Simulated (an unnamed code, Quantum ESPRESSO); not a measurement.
## PrAl3 (Pm-3m): what goes wrong in a phonon run

Aim: a sound run on PrAl3 (Pm-3m), then inputs with one fault each.

Main program and level: Quantum ESPRESSO 7.5; DFT PBEsol, scalar-relativistic, plane waves, PseudoDojo norm-conserving, 4f in core pseudopotentials.

### Step 1. The structure

Symmetry: Pm-3m, No. 221, cubic system. The conventional cell has a = 4.338 Å, b = 4.338 Å, c = 4.338 Å, α = 90.00°, β = 90.00°, γ = 90.00°. Nearest to Pr lie 12 Al at 3.07 Å. Nearest to Al lie 4 Pr at 3.07 Å and 8 Al at 3.07 Å. Farther neighbours are not listed.

### Step 2. Ground state

Perturbation theory inherits every error of the wavefunctions, so the threshold is set near the limit of the arithmetic. Occupations are smeared.

The input, scf.in:

```
 &control
    calculation='scf',
    prefix='x',
    outdir='./tmp',
    pseudo_dir='./pseudo',
    tprnfor=.true.,
    tstress=.true.,
 /
 &system
    ibrav=1,
    celldm(1)=8.19809744,
    nat=4,
    ntyp=2,
    ecutwfc=44.0,
    input_dft='pbesol',
    occupations='smearing',
    smearing='mv',
    degauss=0.02,
 /
 &electrons
    conv_thr=1.0d-12,
    mixing_beta=0.7,
    electron_maxstep=100,
 /
ATOMIC_SPECIES
 Pr    140.9077  Pr.upf
 Al     26.9815  Al.upf
ATOMIC_POSITIONS crystal
 Pr     0.000000000   0.000000000   0.000000000
 Al     0.000000000   0.500000000   0.500000000
 Al     0.500000000   0.000000000   0.500000000
 Al     0.500000000   0.500000000   0.000000000
K_POINTS automatic
 8 8 8 0 0 0
```

Command:

```console
OMP_NUM_THREADS=1 mpirun -n 4 pw.x -nk 4 -in scf.in > scf.out
```

Log:

```text
[banners, grids, parts of the stress and lines that vanish by symmetry left out]
Program PWSCF v.7.5
     IMPORTANT: XC functional enforced from input :
     Exchange-correlation= PBESOL
                           (   1   4  10   8   0   0   0)
[...]
kinetic-energy cutoff     =      44.0000  Ry
     charge density cutoff     =     176.0000  Ry
     scf convergence threshold =      1.0E-12
[...]
Exchange-correlation= PBESOL
                           (   1   4  10   8   0   0   0)
[...]
48 Sym. Ops., with inversion, found
[...]
number of k points=    35  Marzari-Vanderbilt smearing, width (Ry)=  0.0200
[...]
c_bands:  1 eigenvalues not converged
[...]
End of self-consistent calculation
[...]
the Fermi energy is     9.2096 ev
!    total energy              =     -87.57817681 Ry
[...]
convergence has been achieved in  12 iterations
[...]
atom    1 type  1   force =     0.00000000    0.00000000    0.00000000
     atom    2 type  2   force =     0.00000000    0.00000000    0.00000000
     atom    3 type  2   force =     0.00000000    0.00000000    0.00000000
     atom    4 type  2   force =     0.00000000    0.00000000    0.00000000
     Total force =     0.000000     Total SCF correction =     0.000000
[...]
total   stress  (Ry/bohr**3)                   (kbar)     P=       -0.07
[...]
XML data file, charge density, pseudopotentials, collected wavefunctions

   JOB DONE.
```

It took 7.8 s on 4 MPI ranks of Arm Neoverse V2, shared host.

This step gave:

* volume per atom: 20.41 Å³
* pressure: -0.007000 GPa
* gap on the k-mesh: 0 eV

The cell stands at -0.0070 GPa, close enough for phonons.

### Step 3. Zone-centre response

At q = 0 one unit cell holds all displacements; symmetry groups them into irreducible representations that are solved one by one. With smeared occupations no response to a homogeneous field can be asked.

The input, ph.in:

```
phonons
 &inputph
    prefix='x',
    outdir='./tmp',
    fildyn='g.dyn',
    tr2_ph=1.0d-18,
    alpha_mix(1)=0.4,
    nmix_ph=8,
 /
0.000000000 0.000000000 0.000000000
```

Command:

```console
OMP_NUM_THREADS=1 mpirun -n 4 ph.x -nk 4 -in ph.in > ph.out
```

Log:

```text
[banners, grids, parts of the stress and lines that vanish by symmetry left out]
[banner, memory and clock lines left out]
Program PHONON v.7.5

     ./tmp/x.save/

     IMPORTANT: XC functional enforced from input :
     Exchange-correlation= PBESOL
                           (   1   4  10   8   0   0   0)
     Any further DFT definition will be discarded
     Please, verify this is what you really want

     G-vector sticks info

     Reading collected, re-writing distributed wavefunctions in ./tmp/

     Number and degeneracy of irreps per q-point
       N         xq(1)         xq(2)         xq(3)   N irreps
       1   0.000000000   0.000000000   0.000000000       4
        3   3   3   3

     Calculation of q =    0.0000000   0.0000000   0.0000000

     phonons

     bravais-lattice index     =            1
     lattice parameter (alat)  =       8.1981  a.u.
     unit-cell volume          =     550.9843 (a.u.)^3
     number of atoms/cell      =            4
     number of atomic types    =            2
     kinetic-energy cut-off    =      44.0000  Ry
     charge density cut-off    =     176.0000  Ry
     convergence threshold     =      1.0E-18
     beta                      =       0.4000
     number of iterations used =            8
     Exchange-correlation= PBESOL
                           (   1   4  10   8   0   0   0)

     celldm(1)=    8.19810  celldm(2)=    0.00000  celldm(3)=    0.00000
     celldm(4)=    0.00000  celldm(5)=    0.00000  celldm(6)=    0.00000

     crystal axes: (cart. coord. in units of alat)
               a(1) = (  1.0000  0.0000  0.0000 )
               a(2) = (  0.0000  1.0000  0.0000 )
               a(3) = (  0.0000  0.0000  1.0000 )

     reciprocal axes: (cart. coord. in units 2 pi/alat)
               b(1) = (  1.0000  0.0000  0.0000 )
               b(2) = (  0.0000  1.0000  0.0000 )
               b(3) = (  0.0000  0.0000  1.0000 )

     Atoms inside the unit cell:

     Cartesian axes

     site n.  atom      mass           positions (alat units)
        1  Pr    140.9077   tau(    1) = (    0.00000    0.00000    0.00000  )
        2  Al     26.9815   tau(    2) = (    0.00000    0.50000    0.50000  )
        3  Al     26.9815   tau(    3) = (    0.50000    0.00000    0.50000  )
        4  Al     26.9815   tau(    4) = (    0.50000    0.50000    0.00000  )

     Computing dynamical matrix for
                    q = (   0.0000000   0.0000000   0.0000000 )

     49 Sym.Ops. (with q -> -q+G )

     G cutoff =  299.6257  (  21823 G-vectors)     FFT grid: ( 36, 36, 36)

     number of k points=    35  Marzari-Vanderbilt smearing, width (Ry)=  0.0200
                       cart. coord. in units 2pi/alat
        k(    1) = (   0.0000000   0.0000000   0.0000000), wk =   0.0039062
        k(    2) = (   0.0000000   0.0000000   0.1250000), wk =   0.0234375
        k(    3) = (   0.0000000   0.0000000   0.2500000), wk =   0.0234375
        [... further k-points left out ...]

     PseudoPot. # 1 for Pr read from file:
     ./pseudo/Pr.upf
     Pseudo is Norm-conserving + core correction, Zval = 11.0
     Using radial grid of 1772 points,  7 beta functions with:
                l(1) =   0
                l(2) =   0
                l(3) =   1
                l(4) =   1
                l(5) =   2
                l(6) =   2
                l(7) =   3

     PseudoPot. # 2 for Al read from file:
     ./pseudo/Al.upf
     Pseudo is Norm-conserving + core correction, Zval =  3.0
     Using radial grid of 1876 points,  6 beta functions with:
                l(1) =   0
                l(2) =   0
                l(3) =   1
                l(4) =   1
                l(5) =   2
                l(6) =   2

     Mode symmetry, O_h (m-3m)  point group:

     Atomic displacements:
     There are    4 irreducible representations

     Representation     1      3 modes -  To be done

     Representation     2      3 modes -  To be done

     Representation     3      3 modes -  To be done

     Representation     4      3 modes -  To be done

     Alpha used in Ewald sum =   1.7000

     Representation #   1 modes #   1   2   3

     Self-consistent Calculation
      thresh= 1.000E-02 alpha_mix =  0.400 |ddv_scf|^2 =  7.584E-08
      thresh= 2.754E-05 alpha_mix =  0.400 |ddv_scf|^2 =  4.028E-10
      thresh= 2.007E-06 alpha_mix =  0.400 |ddv_scf|^2 =  1.112E-10
      thresh= 1.054E-06 alpha_mix =  0.400 |ddv_scf|^2 =  4.650E-12
      thresh= 2.156E-07 alpha_mix =  0.400 |ddv_scf|^2 =  3.571E-14
      thresh= 1.890E-08 alpha_mix =  0.400 |ddv_scf|^2 =  1.910E-15
      thresh= 4.370E-09 alpha_mix =  0.400 |ddv_scf|^2 =  1.355E-16
      thresh= 1.164E-09 alpha_mix =  0.400 |ddv_scf|^2 =  1.722E-18
      thresh= 1.312E-10 alpha_mix =  0.400 |ddv_scf|^2 =  3.050E-20

     End of self-consistent calculation

     Convergence has been achieved

     Representation #   2 modes #   4   5   6

     Self-consistent Calculation
      thresh= 1.000E-02 alpha_mix =  0.400 |ddv_scf|^2 =  1.614E-08
      thresh= 1.271E-05 alpha_mix =  0.400 |ddv_scf|^2 =  3.346E-10
      thresh= 1.829E-06 alpha_mix =  0.400 |ddv_scf|^2 =  9.327E-11
      thresh= 9.658E-07 alpha_mix =  0.400 |ddv_scf|^2 =  3.802E-12
      thresh= 1.950E-07 alpha_mix =  0.400 |ddv_scf|^2 =  2.253E-14
[...]
End of self-consistent calculation

     Convergence has been achieved

     Representation #   3 modes #   7   8   9

     Self-consistent Calculation
[...]
End of self-consistent calculation

     Convergence has been achieved

     Representation #   4 modes #  10  11  12

     Self-consistent Calculation
[...]
thresh= 4.068E-06 alpha_mix =  0.400 |ddv_scf|^2 =  3.934E-10
      thresh= 1.984E-06 alpha_mix =  0.400 |ddv_scf|^2 =  2.013E-11
      thresh= 4.487E-07 alpha_mix =  0.400 |ddv_scf|^2 =  3.022E-13
      thresh= 5.498E-08 alpha_mix =  0.400 |ddv_scf|^2 =  9.113E-15
      thresh= 9.546E-09 alpha_mix =  0.400 |ddv_scf|^2 =  2.224E-16
      thresh= 1.491E-09 alpha_mix =  0.400 |ddv_scf|^2 =  1.526E-17
      thresh= 3.906E-10 alpha_mix =  0.400 |ddv_scf|^2 =  2.054E-20

     End of self-consistent calculation

     Convergence has been achieved

     Number of q in the star =    1
     List of q in the star:
          1   0.000000000   0.000000000   0.000000000

     Diagonalizing the dynamical matrix

     q = (    0.000000000   0.000000000   0.000000000 )

 **************************************************************************
     freq (    1) =      -0.124209 [THz] =      -4.143152 [cm-1]
     freq (    2) =      -0.124209 [THz] =      -4.143152 [cm-1]
     freq (    3) =      -0.124209 [THz] =      -4.143152 [cm-1]
     freq (    4) =       4.390458 [THz] =     146.449926 [cm-1]
     freq (    5) =       4.390458 [THz] =     146.449926 [cm-1]
     freq (    6) =       4.390458 [THz] =     146.449926 [cm-1]
     freq (    7) =       7.028120 [THz] =     234.432864 [cm-1]
     freq (    8) =       7.028120 [THz] =     234.432864 [cm-1]
     freq (    9) =       7.028120 [THz] =     234.432864 [cm-1]
     freq (   10) =       8.059840 [THz] =     268.847335 [cm-1]
     freq (   11) =       8.059840 [THz] =     268.847335 [cm-1]
     freq (   12) =       8.059840 [THz] =     268.847335 [cm-1]
 **************************************************************************

     Mode symmetry, O_h (m-3m)  point group:

     freq (   1-   3) =         -4.1  [cm-1]   --> T_1u G_15  G_4- I
     freq (   4-   6) =        146.4  [cm-1]   --> T_1u G_15  G_4- I
     freq (   7-   9) =        234.4  [cm-1]   --> T_2u G_25  G_5-
     freq (  10-  12) =        268.8  [cm-1]   --> T_1u G_15  G_4- I
```

Elapsed: 2.4 min, on 4 MPI ranks.

This step gave:

- largest acoustic frequency at the zone centre before the sum rule: -4.14 cm⁻¹
- highest optical zone-centre mode (no LO-TO term): 268.9 cm⁻¹
- lowest optical zone-centre mode: 146.4 cm⁻¹

Optical modes; normalised displacements of the dynamical-matrix file. Modes at Γ, with each element's share of the kinetic energy:

```csv
mode,frequency (cm⁻¹),symmetry,Pr %,Al %
1,146.4,T1u,13,87
2,146.4,T1u,13,87
3,146.4,T1u,13,87
4,234.4,T2u,0,100
5,234.4,T2u,0,100
6,234.4,T2u,0,100
7,268.8,T1u,24,76
8,268.8,T1u,24,76
9,268.8,T1u,24,76
```

Displacements in mode 2 (146.4 cm⁻¹), the largest set to 1:
```
Pr1  0.01  0.00 -0.17
Al2 -0.03  0.00 -0.06
Al3  0.00 -0.02 -0.06
Al4  0.00  0.00  1.00
```

Displacements in mode 5 (234.4 cm⁻¹), the largest set to 1:
```
Pr1  0.00  0.00  0.00
Al2  0.00  0.42 -1.00
Al3 -0.44  0.00  1.00
Al4  0.44 -0.42  0.00
```

The acoustic modes at Γ come out as far as 4.1 cm⁻¹ from zero, where they should vanish, a small numerical error.

### Step 4. Ground state: a ground state far from converged

scf.in: that of step 2 with these lines changed.

```diff
@@ -20,5 +20,5 @@
  &electrons
-    conv_thr=1.0d-12,
+    conv_thr=0.001,
     mixing_beta=0.7,
-    electron_maxstep=100,
+    electron_maxstep=60,
  /
```

Command:

```console
OMP_NUM_THREADS=1 mpirun -n 4 pw.x -nk 4 -in scf.in > scf.out
```

Log:

```text
[banners, grids, parts of the stress and lines that vanish by symmetry left out]
[banner, memory and clock lines left out]
Program PWSCF v.7.5

[...]
Exchange-correlation= PBESOL
                           (   1   4  10   8   0   0   0)
[...]
kinetic-energy cutoff     =      44.0000  Ry
     charge density cutoff     =     176.0000  Ry
     scf convergence threshold =      1.0E-03
[...]
Exchange-correlation= PBESOL
                           (   1   4  10   8   0   0   0)
[...]
48 Sym. Ops., with inversion, found
[...]
number of k points=    35  Marzari-Vanderbilt smearing, width (Ry)=  0.0200
[...]
End of self-consistent calculation
[...]
the Fermi energy is     9.2126 ev
!    total energy              =     -87.57764300 Ry
[...]
convergence has been achieved in   3 iterations
[...]
atom    1 type  1   force =     0.00000000    0.00000000    0.00000000
     atom    2 type  2   force =     0.00000000    0.00000000    0.00000000
     atom    3 type  2   force =     0.00000000    0.00000000    0.00000000
     atom    4 type  2   force =     0.00000000    0.00000000    0.00000000
     Total force =     0.000000     Total SCF correction =     0.000000
[...]
total   stress  (Ry/bohr**3)                   (kbar)     P=      -11.03
[...]
XML data file, charge density, pseudopotentials, collected wavefunctions
```

Wall time 3.3 s (4 MPI ranks); 13 s of CPU time.

The program raised no error, yet the settings are not those of a careful run.

The fault: a ground state far from converged; the pressure is -1.103 GPa against -0.007000 GPa in the sound run.

Errors of the wavefunctions pass into the response; the ground state has to be converged as tightly as in the sound run.

[end of part 1 of 2]

[Host names and launcher messages were left out of these logs when they were recorded.]

[Logs are printed without paths, hosts, clocks, repeated set-up lines and the standing remarks that a program may print on its own settings, such as how far it seeks lower states.]

[Hosts, paths, dates, database ids (printed as entryN), source tags and the programs' standing remarks are cut or masked in the printed files.]
